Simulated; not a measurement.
**Deformation potentials of CO2 (Pa-3) by GW**

Does the cheap functional get the change of gap under strain right for CO2 (Pa-3)?

Main program and level: unnamed code; a semilocal functional, HSE06 and G0W0, plane waves, PAW.

Report form: the programs' logs are mostly left out.

## Step 1: Starting point

The structure is cubic, space group Pa-3 (No. 205). Conventional cell: a = 5.497 Å, b = 5.497 Å, c = 5.497 Å, α = 90.00°, β = 90.00°, γ = 90.00°. C has 2 O at 1.17 Å nearest. O has 1 C at 1.17 Å nearest. Farther neighbours and most contacts between anions are not listed.

Coordinates:

```cif
data_structure
_symmetry_space_group_name_H-M 'P 1'
_symmetry_Int_Tables_number 1
_cell_length_a 5.4971
_cell_length_b 5.4971
_cell_length_c 5.4971
_cell_angle_alpha 90.000
_cell_angle_beta 90.000
_cell_angle_gamma 90.000
_cell_volume 166.11
loop_
_atom_site_label
_atom_site_type_symbol
_atom_site_fract_x
_atom_site_fract_y
_atom_site_fract_z
_atom_site_occupancy
C1 C 0.00000 0.00000 0.00000 1
C2 C 0.50000 0.00000 0.50000 1
C3 C 0.50000 0.50000 0.00000 1
C4 C 0.00000 0.50000 0.50000 1
O5 O 0.12254 0.12254 0.12254 1
O6 O 0.37746 0.87746 0.62254 1
O7 O 0.62254 0.37746 0.87746 1
O8 O 0.87746 0.62254 0.37746 1
O9 O 0.87746 0.87746 0.87746 1
O10 O 0.62254 0.12254 0.37746 1
O11 O 0.37746 0.62254 0.12254 1
O12 O 0.12254 0.37746 0.62254 1
```

The start is the Materials Project's (PBE, PBE+U or r2SCAN) relaxed structure.

## Step 2: Unstrained: relaxing the ions

A relaxation at this level of theory: leftover forces would pass straight into the levels.

This step: DFT, PBE, plane waves, PAW; PAW set soft_1.

The input, input.yaml:

```yaml
crystal:
  lattice:
    - [5.49707328, 0.0, 0.0]
    - [0.0, 5.49707328, 0.0]
    - [0.0, 0.0, 5.49707328]
  atoms:
    - { symbol: C, position: [0.0, 0.0, 0.0] }
    - { symbol: C, position: [0.5, 0.0, 0.5] }
    - { symbol: C, position: [0.5, 0.5, 0.0] }
    - { symbol: C, position: [0.0, 0.5, 0.5] }
    - { symbol: O, position: [0.12253698, 0.12253698, 0.12253698] }
    - { symbol: O, position: [0.37746302, 0.87746302, 0.62253698] }
    - { symbol: O, position: [0.62253698, 0.37746302, 0.87746302] }
    - { symbol: O, position: [0.87746302, 0.62253698, 0.37746302] }
    - { symbol: O, position: [0.87746302, 0.87746302, 0.87746302] }
    - { symbol: O, position: [0.62253698, 0.12253698, 0.37746302] }
    - { symbol: O, position: [0.37746302, 0.62253698, 0.12253698] }
    - { symbol: O, position: [0.12253698, 0.37746302, 0.62253698] }
kpoints:
  mp_grid: { grid: [4, 4, 4] }
hamiltonian:
  xc: pbe
  pseudopotentials: { kind: paw, paw: { folder: soft_1 } }
scf:
  occupations: { method: fermi_dirac, width: 0.02 }
relax:
  f_tol: 0.01
output:
  write_density: true
  write_potential: true
  elf: true
  volumetric_format: npy
```

Launch:

```
> dft run input.yaml --threads 3 --pin off --max-ram 92160MiB --backend cuda --events-out ev --progress --plain --runs-dir out --devices 1 --max-vram 13GiB
```

The job ended after 4.8 s (1 × NVIDIA H100 80GB HBM3 (shared by 6 runs) with 3 threads of AMD EPYC 7R13 (Zen 3), shared host; peak memory 0.96 GiB).

Hardly anything moved in the relaxation; the energy changed by under 0.2 meV an atom.

## Step 3: Unstrained: PBE

The input, input.yaml:

```yaml
crystal:
  lattice:
    - [5.49707328, 0.0, 0.0]
    - [0.0, 5.49707328, 0.0]
    - [0.0, 0.0, 5.49707328]
  atoms:
    - { symbol: C, position: [0.0, 0.0, 0.0] }
    - { symbol: C, position: [0.5, 0.0, 0.5] }
    - { symbol: C, position: [0.5, 0.5, 0.0] }
    - { symbol: C, position: [0.0, 0.5, 0.5] }
    - { symbol: O, position: [0.1226372784, 0.1226372784, 0.1226372784] }
    - { symbol: O, position: [0.3773627216, 0.8773627216, 0.6226372784] }
    - { symbol: O, position: [0.6226372784, 0.3773627216, 0.8773627216] }
    - { symbol: O, position: [0.8773627216, 0.6226372784, 0.3773627216] }
    - { symbol: O, position: [0.8773627216, 0.8773627216, 0.8773627216] }
    - { symbol: O, position: [0.6226372784, 0.1226372784, 0.3773627216] }
    - { symbol: O, position: [0.3773627216, 0.6226372784, 0.1226372784] }
    - { symbol: O, position: [0.1226372784, 0.3773627216, 0.6226372784] }
kpoints:
  mp_grid: { grid: [4, 4, 4] }
  band_path:
    path:
      - [0.0, 0.0, 0.0]
      - [0.0, 0.5, 0.0]
      - [0.5, 0.5, 0.0]
      - [0.5, 0.5, 0.5]
      - [0.5, 0.0, 0.0]
    npoints: 1
hamiltonian:
  xc: pbe
  pseudopotentials: { kind: paw, paw: { folder: soft_1 } }
scf:
  occupations: { method: fermi_dirac, width: 0.02 }
  n_extra_bands: 8
output:
  eigenvalues: true
  forces: true
  stress: true
  write_density: true
  write_potential: true
  elf: true
  volumetric_format: npy
```

Elapsed: 6.8 s, on 1 × NVIDIA H100 80GB HBM3 (shared by 6 runs) with 3 threads; peak memory 0.92 GiB; 6.4 s of CPU time.

Numbers from this step:

| Item | Value |
| --- | --- |
| pressure | 2.224 GPa |
| gap | 6.862 eV |
| valence top at | Γ |
| conduction bottom at | Γ |
| least direct gap | 6.862 eV |

The gap is direct, at Γ.

## Step 4: Unstrained: G0W0

Now the one-shot GW correction: screening in the RPA, then the self-energy of the levels asked for. This step takes PAW set soft_1 files.

This step: G0W0 on PBE, plane waves, PAW; PAW set soft_1.

input.yaml, the sections that differ from step 3:

```yaml
kpoints:
  mp_grid: { grid: [2, 2, 2] }
scf:
  occupations: { method: fixed }
gw:
  n_empty_bands: 624
  ecut_chi: 140
  qp_bands: [v4, c4]
  qp_kpoints: band_edges
  screening: { model: contour_deformation }
# crystal, hamiltonian: as in step 3
# output: removed
```

The job ended after 12 s (1 × NVIDIA H100 80GB HBM3 (shared by 6 runs) with 3 threads; peak memory 1.3 GiB; 11 s of CPU time).

This step gave:

```
bands summed                                 : 656
RPA ε∞ on this mesh (eigenvalues)            : 1.948, 1.948, 1.948
plane waves in the screening matrix          : 619
q-points in the mesh                         : 8
G0W0 gap on the mesh                         : 10.52 eV
k of the valence top                         : 0, 0, 0
k of the conduction bottom                   : 0, 0, 0
starting gap on the mesh                     : 6.862 eV
Z at the valence top                         : 0.8142
Z at the conduction bottom                   : 0.8779
least direct G0W0 gap on the computed points : 10.52 eV
```

The gap on the mesh goes from 6.86 eV to 10.52 eV, a correction of +3.65 eV. Between the two edge states, bare exchange in place of the xc potential would open the gap by 10.18 eV, and correlation takes back 6.52 eV.

## Step 5: Unstrained: HSE06

HSE06 mixes in a quarter of exact exchange at short range. Exchange couples all pairs of k points, which makes a full band path dear, so levels are read on the mesh and at chosen points.

This step: DFT, HSE06, plane waves, PAW; PAW set soft_1.

Edit input.yaml of step 4 so:

```diff
@@ -20,4 +20,12 @@
   mp_grid: { grid: [2, 2, 2] }
+  band_path:
+    path:
+      - [0.0, 0.0, 0.0]
+      - [0.0, 0.5, 0.0]
+      - [0.5, 0.5, 0.0]
+      - [0.5, 0.5, 0.5]
+      - [0.5, 0.0, 0.0]
+    npoints: 1
 hamiltonian:
-  xc: pbe
+  xc: hse06
   pseudopotentials: { kind: paw, paw: { folder: soft_1 } }
@@ -25,7 +33,4 @@
   occupations: { method: fixed }
-gw:
-  n_empty_bands: 624
-  ecut_chi: 140
-  qp_bands: [v4, c4]
-  qp_kpoints: band_edges
-  screening: { model: contour_deformation }
+  n_extra_bands: 8
+output:
+  eigenvalues: true
```

Elapsed: 17 s, on 1 × NVIDIA H100 80GB HBM3 (shared by 6 runs) with 3 threads; peak memory 1.1 GiB.

This step gave:

* gap: 8.615 eV
* valence top at: Γ
* conduction bottom at: Γ
* least direct gap: 8.615 eV
* exact-exchange fraction: 0.25

The gap stands +1.75 eV against PBE.

## Step 6: Hydrostatic -0.5 %: relaxing the ions

This step: DFT, PBE, plane waves, PAW; PAW set soft_1.

The cell differs from the one that the last finished run ended in (a 5.497 → 5.470 Å, b 5.497 → 5.470 Å, c 5.497 → 5.470 Å).

Edit input.yaml of step 5 so:

```diff
@@ -2,5 +2,5 @@
   lattice:
-    - [5.49707328, 0.0, 0.0]
-    - [0.0, 5.49707328, 0.0]
-    - [0.0, 0.0, 5.49707328]
+    - [5.4695879136, 0.0, 0.0]
+    - [0.0, 5.4695879136, 0.0]
+    - [0.0, 0.0, 5.4695879136]
   atoms:
@@ -19,18 +19,9 @@
 kpoints:
-  mp_grid: { grid: [2, 2, 2] }
-  band_path:
-    path:
-      - [0.0, 0.0, 0.0]
-      - [0.0, 0.5, 0.0]
-      - [0.5, 0.5, 0.0]
-      - [0.5, 0.5, 0.5]
-      - [0.5, 0.0, 0.0]
-    npoints: 1
+  mp_grid: { grid: [4, 4, 4] }
 hamiltonian:
-  xc: hse06
+  xc: pbe
   pseudopotentials: { kind: paw, paw: { folder: soft_1 } }
 scf:
-  occupations: { method: fixed }
-  n_extra_bands: 8
-output:
-  eigenvalues: true
+  occupations: { method: fermi_dirac, width: 0.02 }
+relax:
+  f_tol: 0.01
```

Elapsed: 5.5 s, on 1 × NVIDIA H100 80GB HBM3 (shared by 6 runs) with 3 threads; peak memory 0.94 GiB; 5.7 s of CPU time.

The steps of the relaxation:

| step | energy less that of the first step (eV) | largest force component (eV/Å) |
| --- | --- | --- |
| 1 | 0.0000 | 0.3543 |
| 2 | -0.0139 | 0.0333 |
| 3 | -0.0140 | 0.0008 |

Forces are held to the 24 operations that the run works with; a distortion that breaks them can't arise in this run.

## Step 7: Hydrostatic -0.5 %: PBE

The input, input.yaml:

```yaml
crystal:
  lattice:
    - [5.4695879136, 0.0, 0.0]
    - [0.0, 5.4695879136, 0.0]
    - [0.0, 0.0, 5.4695879136]
  atoms:
    - { symbol: C, position: [0.0, 0.0, 0.0] }
    - { symbol: C, position: [0.5, 0.0, 0.5] }
    - { symbol: C, position: [0.5, 0.5, 0.0] }
    - { symbol: C, position: [0.0, 0.5, 0.5] }
    - { symbol: O, position: [0.1232437577, 0.1232437577, 0.1232437577] }
    - { symbol: O, position: [0.3767562423, 0.8767562423, 0.6232437577] }
    - { symbol: O, position: [0.6232437577, 0.3767562423, 0.8767562423] }
    - { symbol: O, position: [0.8767562423, 0.6232437577, 0.3767562423] }
    - { symbol: O, position: [0.8767562423, 0.8767562423, 0.8767562423] }
    - { symbol: O, position: [0.6232437577, 0.1232437577, 0.3767562423] }
    - { symbol: O, position: [0.3767562423, 0.6232437577, 0.1232437577] }
    - { symbol: O, position: [0.1232437577, 0.3767562423, 0.6232437577] }
kpoints:
  mp_grid: { grid: [4, 4, 4] }
  band_path:
    path:
      - [0.0, 0.0, 0.0]
      - [0.0, 0.5, 0.0]
      - [0.5, 0.5, 0.0]
      - [0.5, 0.5, 0.5]
      - [0.5, 0.0, 0.0]
    npoints: 1
hamiltonian:
  xc: pbe
  pseudopotentials: { kind: paw, paw: { folder: soft_1 } }
scf:
  occupations: { method: fermi_dirac, width: 0.02 }
  n_extra_bands: 8
output:
  eigenvalues: true
  forces: true
  stress: true
  write_density: true
  write_potential: true
  elf: true
  volumetric_format: npy
```

It took 4.6 s on 1 × NVIDIA H100 80GB HBM3 (shared by 6 runs) with 3 threads; peak memory 0.92 GiB; 6 s of CPU time.

This step gave:

| Item | Value |
| --- | --- |
| pressure | 2.439 GPa |
| gap | 6.880 eV |
| valence top at | Γ |
| conduction bottom at | Γ |
| least direct gap | 6.880 eV |

The gap is direct, at Γ.

## Step 8: Hydrostatic -0.5 %: G0W0

This step: G0W0 on PBE, plane waves, PAW; PAW set soft_1.

input.yaml, the sections that differ from step 7:

```yaml
kpoints:
  mp_grid: { grid: [2, 2, 2] }
scf:
  occupations: { method: fixed }
gw:
  n_empty_bands: 624
  ecut_chi: 140
  qp_bands: [v4, c4]
  qp_kpoints: band_edges
  screening: { model: contour_deformation }
# crystal, hamiltonian: as in step 7
# output: removed
```

Run time: 8.4 s. Hardware: 1 × NVIDIA H100 80GB HBM3 (shared by 6 runs) with 3 threads; peak memory 1.3 GiB; 8.9 s of CPU time.

Numbers from this step:

| Property | Result |
| --- | --- |
| bands summed | 656 |
| RPA ε∞ on this mesh (eigenvalues) | 1.966, 1.966, 1.966 |
| plane waves in the screening matrix | 619 |
| G0W0 gap on the mesh | 10.51 eV |
| k of the valence top | 0, 0, 0 |
| k of the conduction bottom | 0, 0, 0 |
| starting gap on the mesh | 6.880 eV |
| least direct G0W0 gap on the computed points | 10.51 eV |

The gap on the mesh goes from 6.88 eV to 10.51 eV, a correction of +3.63 eV. Between the two edge states, bare exchange in place of the xc potential would open the gap by 10.20 eV, and correlation takes back 6.57 eV.

## Step 9: Hydrostatic -0.5 %: HSE06

This step: DFT, HSE06, plane waves, PAW; PAW set soft_1.

Edit input.yaml of step 8 so:

```diff
@@ -20,4 +20,12 @@
   mp_grid: { grid: [2, 2, 2] }
+  band_path:
+    path:
+      - [0.0, 0.0, 0.0]
+      - [0.0, 0.5, 0.0]
+      - [0.5, 0.5, 0.0]
+      - [0.5, 0.5, 0.5]
+      - [0.5, 0.0, 0.0]
+    npoints: 1
 hamiltonian:
-  xc: pbe
+  xc: hse06
   pseudopotentials: { kind: paw, paw: { folder: soft_1 } }
@@ -25,7 +33,8 @@
   occupations: { method: fixed }
-gw:
-  n_empty_bands: 624
-  ecut_chi: 140
-  qp_bands: [v4, c4]
-  qp_kpoints: band_edges
-  screening: { model: contour_deformation }
+  n_extra_bands: 8
+output:
+  eigenvalues: true
+  write_density: true
+  write_potential: true
+  elf: true
+  volumetric_format: npy
```

It took 10 s on 1 × NVIDIA H100 80GB HBM3 (shared by 6 runs) with 3 threads; peak memory 1.1 GiB.

This step gave:

```yaml
gap: 8.637 eV
valence_top_at: Γ
conduction_bottom_at: Γ
least_direct_gap: 8.637 eV
```

The gap stands +1.76 eV against PBE.

## Step 10: Hydrostatic -3.0 %: relaxing the ions

This step: DFT, PBE, plane waves, PAW; PAW set soft_1.

The cell differs from the one that the last finished run ended in (a 5.470 → 5.332 Å, b 5.470 → 5.332 Å, c 5.470 → 5.332 Å).

The input, input.yaml:

```yaml
crystal:
  lattice:
    - [5.3321610816, 0.0, 0.0]
    - [0.0, 5.3321610816, 0.0]
    - [0.0, 0.0, 5.3321610816]
  atoms:
    - { symbol: C, position: [0.0, 0.0, 0.0] }
    - { symbol: C, position: [0.5, 0.0, 0.5] }
    - { symbol: C, position: [0.5, 0.5, 0.0] }
    - { symbol: C, position: [0.0, 0.5, 0.5] }
    - { symbol: O, position: [0.1226372784, 0.1226372784, 0.1226372784] }
    - { symbol: O, position: [0.3773627216, 0.8773627216, 0.6226372784] }
    - { symbol: O, position: [0.6226372784, 0.3773627216, 0.8773627216] }
    - { symbol: O, position: [0.8773627216, 0.6226372784, 0.3773627216] }
    - { symbol: O, position: [0.8773627216, 0.8773627216, 0.8773627216] }
    - { symbol: O, position: [0.6226372784, 0.1226372784, 0.3773627216] }
    - { symbol: O, position: [0.3773627216, 0.6226372784, 0.1226372784] }
    - { symbol: O, position: [0.1226372784, 0.3773627216, 0.6226372784] }
kpoints:
  mp_grid: { grid: [4, 4, 4] }
hamiltonian:
  xc: pbe
  pseudopotentials: { kind: paw, paw: { folder: soft_1 } }
scf:
  occupations: { method: fermi_dirac, width: 0.02 }
relax:
  f_tol: 0.01
output:
  write_density: true
  write_potential: true
  elf: true
  volumetric_format: npy
```

Wall time 5.4 s (1 × NVIDIA H100 80GB HBM3 (shared by 6 runs) with 3 threads); peak memory 0.96 GiB; 7.8 s of CPU time.

The steps of the relaxation:

| step | energy less that of the first step (eV) | largest force component (eV/Å) |
| --- | --- | --- |
| 1 | 0.0000 | 2.3166 |
| 2 | -0.5206 | 0.1434 |
| 3 | -0.5229 | 0.0114 |
| 4 | -0.5229 | 0.0000 |

The run keeps the 24 symmetry operations that it works with, so distortions that break them were not tested.

The atoms that moved most (Å):

| atom | dx | dy | dz | length |
| --- | --- | --- | --- | --- |
| O11 | -0.020 | 0.020 | 0.020 | 0.034 |
| O10 | 0.020 | 0.020 | -0.020 | 0.034 |
| O12 | 0.020 | -0.020 | 0.020 | 0.034 |
| O7 | 0.020 | -0.020 | -0.020 | 0.034 |
| O6 | -0.020 | -0.020 | 0.020 | 0.034 |
| O8 | -0.020 | 0.020 | -0.020 | 0.034 |
| O5 | 0.020 | 0.020 | 0.020 | 0.034 |
| O9 | -0.020 | -0.020 | -0.020 | 0.034 |

## Step 11: Hydrostatic -3.0 %: PBE

The input, input.yaml:

```yaml
crystal:
  lattice:
    - [5.3321610816, 0.0, 0.0]
    - [0.0, 5.3321610816, 0.0]
    - [0.0, 0.0, 5.3321610816]
  atoms:
    - { symbol: C, position: [0.0, 0.0, 0.0] }
    - { symbol: C, position: [0.5, 0.0, 0.5] }
    - { symbol: C, position: [0.5, 0.5, 0.0] }
    - { symbol: C, position: [0.0, 0.5, 0.5] }
    - { symbol: O, position: [0.1263094351, 0.1263094351, 0.1263094351] }
    - { symbol: O, position: [0.3736905649, 0.8736905649, 0.6263094351] }
    - { symbol: O, position: [0.6263094351, 0.3736905649, 0.8736905649] }
    - { symbol: O, position: [0.8736905649, 0.6263094351, 0.3736905649] }
    - { symbol: O, position: [0.8736905649, 0.8736905649, 0.8736905649] }
    - { symbol: O, position: [0.6263094351, 0.1263094351, 0.3736905649] }
    - { symbol: O, position: [0.3736905649, 0.6263094351, 0.1263094351] }
    - { symbol: O, position: [0.1263094351, 0.3736905649, 0.6263094351] }
kpoints:
  mp_grid: { grid: [4, 4, 4] }
  band_path:
    path:
      - [0.0, 0.0, 0.0]
      - [0.0, 0.5, 0.0]
      - [0.5, 0.5, 0.0]
      - [0.5, 0.5, 0.5]
      - [0.5, 0.0, 0.0]
    npoints: 1
hamiltonian:
  xc: pbe
  pseudopotentials: { kind: paw, paw: { folder: soft_1 } }
scf:
  occupations: { method: fermi_dirac, width: 0.02 }
  n_extra_bands: 8
output:
  eigenvalues: true
  forces: true
  stress: true
```

Elapsed: 5.9 s, on 1 × NVIDIA H100 80GB HBM3 (shared by 6 runs) with 3 threads; peak memory 0.92 GiB.

Numbers from this step:

```yaml
pressure: 4.010 GPa
gap: 6.987 eV
valence_top_at: Γ
conduction_bottom_at: Γ
least_direct_gap: 6.987 eV
```

The gap is direct, at Γ. The pressure of 4 GPa says that this functional would expand the cell; it is kept.

## Step 12: Hydrostatic -3.0 %: G0W0

This step: G0W0 on PBE, plane waves, PAW; PAW set soft_1.

input.yaml, the sections that differ from step 11:

```yaml
kpoints:
  mp_grid: { grid: [2, 2, 2] }
scf:
  occupations: { method: fixed }
gw:
  n_empty_bands: 624
  ecut_chi: 140
  qp_bands: [v4, c4]
  qp_kpoints: band_edges
  screening: { model: contour_deformation }
# crystal, hamiltonian: as in step 11
# output: removed
```

Run time: 8.9 s. Hardware: 1 × NVIDIA H100 80GB HBM3 (shared by 6 runs) with 3 threads; peak memory 1.3 GiB.

Numbers from this step:

* bands summed: 656
* RPA ε∞ on this mesh (eigenvalues): 2.060, 2.060, 2.060
* plane waves in the screening matrix: 587
* G0W0 gap on the mesh: 10.51 eV
* k of the valence top: 0, 0, 0
* k of the conduction bottom: 0, 0, 0
* starting gap on the mesh: 6.987 eV
* least direct G0W0 gap on the computed points: 10.51 eV

The gap on the mesh goes from 6.99 eV to 10.51 eV, a correction of +3.53 eV. Between the two edge states, bare exchange in place of the xc potential would open the gap by 10.35 eV, and correlation takes back 6.82 eV.

## Step 13: Hydrostatic -3.0 %: HSE06

This step: DFT, HSE06, plane waves, PAW; PAW set soft_1.

Edit input.yaml of step 12 so:

```diff
@@ -20,4 +20,12 @@
   mp_grid: { grid: [2, 2, 2] }
+  band_path:
+    path:
+      - [0.0, 0.0, 0.0]
+      - [0.0, 0.5, 0.0]
+      - [0.5, 0.5, 0.0]
+      - [0.5, 0.5, 0.5]
+      - [0.5, 0.0, 0.0]
+    npoints: 1
 hamiltonian:
-  xc: pbe
+  xc: hse06
   pseudopotentials: { kind: paw, paw: { folder: soft_1 } }
@@ -25,7 +33,8 @@
   occupations: { method: fixed }
-gw:
-  n_empty_bands: 624
-  ecut_chi: 140
-  qp_bands: [v4, c4]
-  qp_kpoints: band_edges
-  screening: { model: contour_deformation }
+  n_extra_bands: 8
+output:
+  eigenvalues: true
+  write_density: true
+  write_potential: true
+  elf: true
+  volumetric_format: npy
```

Run time: 13 s. Hardware: 1 × NVIDIA H100 80GB HBM3 (shared by 6 runs) with 3 threads; peak memory 1.1 GiB; 13 s of CPU time.

Numbers from this step:

| Quantity | Value |
| --- | --- |
| gap | 8.764 eV |
| valence top at | Γ |
| conduction bottom at | Γ |
| least direct gap | 8.764 eV |

The gap stands +1.78 eV against PBE.

(Part 1 of 3 ends here.)

[Paths, hosts, dates, memory and timing lines, banners, echoed tables and standing remarks are left out of the program output.]

[Logs are printed without paths, hosts, clocks, repeated set-up lines and the standing remarks that a program may print on its own settings, such as how far it seeks lower states.]

[Runs of the session that timed out or met a known fault of the program may be left out.]

[Cells called generated may have been cut or substituted from an entry of the Crystallography Open Database or the Materials Project.]

[Hosts, paths, dates, database ids (printed as entryN), source tags and the programs' standing remarks are cut or masked in the printed files.]
